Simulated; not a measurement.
# Predicting a coupling of KVF3 from a short series in U

How does one exchange coupling of KVF3 follow the Hubbard U? One row of the series is withheld as a test of the fit.

Main program and level: unnamed code; PBEsol with U = 3.2 eV on V d; plane-wave spin-polarised DFT, collinear, PAW, exchange couplings from one run's states; PAW set soft_1.

### Step 1. The structure

Symmetry: Pm-3m, No. 221, cubic system. Conventional cell: a = 4.131 Å, b = 4.131 Å, c = 4.131 Å, α = 90.00°, β = 90.00°, γ = 90.00°. Nearest to K lie 12 F at 2.92 Å. V has 6 F at 2.07 Å nearest. F has 2 V at 2.07 Å and 4 K at 2.92 Å nearest. Farther neighbours and most contacts between anions are not listed.

As a file:

```cif
data_structure
_symmetry_space_group_name_H-M 'Pm-3m'
_symmetry_Int_Tables_number 221
_cell_length_a 4.1310
_cell_length_b 4.1310
_cell_length_c 4.1310
_cell_angle_alpha 90.000
_cell_angle_beta 90.000
_cell_angle_gamma 90.000
_cell_volume 70.50
loop_
_atom_site_label
_atom_site_type_symbol
_atom_site_symmetry_multiplicity
_atom_site_Wyckoff_symbol
_atom_site_fract_x
_atom_site_fract_y
_atom_site_fract_z
_atom_site_occupancy
K1 K 1 a 0.00000 0.00000 0.00000 1
V1 V 1 b 0.50000 0.50000 0.50000 1
F1 F 3 c 0.50000 0.50000 0.00000 1
```

### Step 2. The reference run

The input, input.yaml:

```yaml
crystal:
  lattice:
    - [8.262, 0.0, 0.0]
    - [4.131, 4.131, 0.0]
    - [4.131, 0.0, 4.131]
  atoms:
    - { symbol: K, position: [0.0, 0.0, 0.0] }
    - { symbol: K, position: [0.5, 0.0, 0.0] }
    - { symbol: V, position: [0.75, 0.5, 0.5], spin: 2.2 }
    - { symbol: V, position: [0.25, 0.5, 0.5], spin: -2.2 }
    - { symbol: F, position: [0.0, 0.5, 0.0] }
    - { symbol: F, position: [0.5, 0.5, 0.0] }
    - { symbol: F, position: [0.5, 0.5, 0.5] }
    - { symbol: F, position: [0.0, 0.5, 0.5] }
    - { symbol: F, position: [0.0, 0.0, 0.5] }
    - { symbol: F, position: [0.5, 0.0, 0.5] }
magnetization:
  spin_polarized: true
kpoints:
  mp_grid: { grid: [4, 8, 8] }
  band_path:
    path:
      - [0.0, 0.0, 0.0]
      - [0.0, 0.5, 0.0]
      - [0.25, 0.625, 0.25]
      - [0.75, 0.75, 0.375]
      - [0.0, 0.0, 0.0]
      - [0.5, 0.5, 0.5]
      - [0.5, 0.75, 0.25]
    npoints: 11
hamiltonian:
  xc: pbesol
  hubbard:
    sites: [{ species: V, l: d, u_eff: 3.2, starting_ns: occupation_matrices }]
  pseudopotentials: { kind: paw, paw: { folder: soft_1 }, xc_functional: pbe }
scf:
  occupations: { method: fermi_dirac, width: 0.05 }
  lower_state_search: "off"
output:
  write_bands: true
  eigenstates:
    nscf_kmesh: { grid: [4, 8, 8] }
    top_band: c86
    exchange_couplings: { magnetic: [{ species: V }] }
checkpoint:
  read: ground.run
```

Launch:

```console
dft run input.yaml --threads 4 --pin off --max-ram 8192MiB --backend cpu --events-out ev --progress --plain --runs-dir out
```

Numbers of over 12 decimals in the logs are rounded to 6 here.

The program printed:

```text
[...]
k-point 0 ↑: bands = [... 39 lower, 2.9405, 6.7735, 6.7735, 6.7735, 9.8487, 11.1229, 11.1229, 12.4947, ... 9 higher]
  k-point 1 ↑: bands = [... 39 lower, 2.9382, 6.7760, 6.8106, 6.8106, 10.0977, 11.1292, 11.2494, 12.4584, ... 9 higher]
  k-point 2 ↑: bands = [... 39 lower, 2.9324, 6.7835, 6.8900, 6.8900, 10.7066, 11.1427, 11.4783, 12.4537, ... 9 higher]
  k-point 18 ↓: bands = [... 39 lower, 2.6618, 6.8765, 6.9091, 6.9091, 11.5578, 11.5578, 12.0273, 12.1567, ... 9 higher]
Occupation matrices written to <dir>
[key lines of the parts left out:]
SCF converged after 13 iterations
Magnetization: 0.0000 μB (43.0000 up, 43.0000 down)
Free energy (F): -13612.775832 eV
Fermi energy:    8.546299 eV
```

Elapsed: 3.6 min, on 4 threads of Arm Neoverse V2, shared host; peak memory 2.2 GiB; 14 min of CPU time.

The state is antiferromagnetic, the couplings are taken by the formula for constrained moments, and E = −Σ J_ij e_i·e_j over ordered pairs of unit vectors. The series follows the V–V pairs at 4.13 Å that are the strongest in this run. The other runs read the same saved state with another U_eff and converge it again.

### Step 3. The series

| U (eV) | J (meV) | mean-field temperature (K) | largest moment (μB) | cheapest rotation on the mesh | gap |
| --- | --- | --- | --- | --- | --- |
| 0 | -6.377 | 302 | 2.16 | not negative | open |
| 1.6 | ? | ? | ? | ? | ? |
| 2.4 | -3.619 | 169 | 2.21 | not negative | open |
| 3.2 | -3.118 | 146 | 2.22 | not negative | open |
| 4 | -2.721 | 127 | 2.23 | not negative | open |
| 4.8 | -2.4 | 112 | 2.24 | not negative | open |

The cheapest rotation is the lowest energy of a small turn of the moments; a negative one marks a state that is not the lowest by its couplings. Wanted: J at U = 1.6 eV.

### Step 4. The fit

As a first guess: antiferromagnetic exchange by virtual hops, direct or through an anion, goes as t²/(U + Δ) in its simplest form, with a hopping t and an offset Δ that U does not change. Then 1/|J| is a straight line in U: 1/|J| = a + b U.

| x = U | y = 1/\|J\| | x − x̄ | y − ȳ | fit |
| --- | --- | --- | --- | --- |
| 0 | 0.1568 | -2.88 | -0.151 | 0.1527 |
| 2.4 | 0.2763 | -0.48 | -0.0313 | 0.2818 |
| 3.2 | 0.3207 | 0.320 | 0.0131 | 0.3248 |
| 4 | 0.3675 | 1.12 | 0.0599 | 0.3679 |
| 4.8 | 0.4167 | 1.92 | 0.109 | 0.4109 |

With x̄ = 2.88 and ȳ = 0.3076, least squares gives b = Σ(x − x̄)(y − ȳ)/Σ(x − x̄)² = 0.05380 and a = ȳ − b x̄ = 0.1527. At x = 1.6 the line gives y = 0.2387, so J = -4.19 meV.

### Step 5. Summary of results

```
J predicted by the fit                     : -4.19 meV
J of the withheld run                      : -4.27 meV
mean-field temperature of the withheld run : 200 K
largest moment of the withheld run         : 2.20 μB
its cheapest rotation and gap              : not negative, open
```

In words: The fit predicts -4.19 meV, and the withheld run gave -4.27 meV: a miss of 1.9 %. The line holds the rows used within 3 % of J. The ratio a/b = 2.8 eV is the offset Δ of this form, an effective number.

What this leaves open: Temperatures are mean-field values for classical spins, which lie above the model's own transition. Against total energies, these couplings put the other orders at 13 meV («antiferro q=(0,1/2,1/2) +−», self-consistent 12), 25 meV («antiferro q=(0,0,1/2) +−», self-consistent 25) and 37 meV («ferro +», self-consistent 37) a magnetic atom above «antiferro q=(1/2,1/2,1/2) +−» (free energies at a smearing of 0.05 eV; pairs out to 10.1 Å, the last 1 Å of which moves the sums by up to 0.0030 meV; q in fractions of the reciprocal vectors of the smallest cell). The cell is a database entry; whether it is the phase that this substance takes at low temperature was not checked, so the results belong to this structure alone. The program's own search for lower states was off in the run that this rests on.

[Logs and program files are shortened in this print: banners, set-up blocks, solver, clock and traceback lines can be left out without a mark of their own.]

[Logs are printed without paths, hosts, clocks, repeated set-up lines and the standing remarks that a program may print on its own settings, such as how far it seeks lower states.]

[Hosts, paths, dates, database ids (printed as entryN), source tags and the programs' standing remarks are cut or masked in the printed files.]

[Where a cell is said to come from a database of computed structures, the database is the Materials Project.]
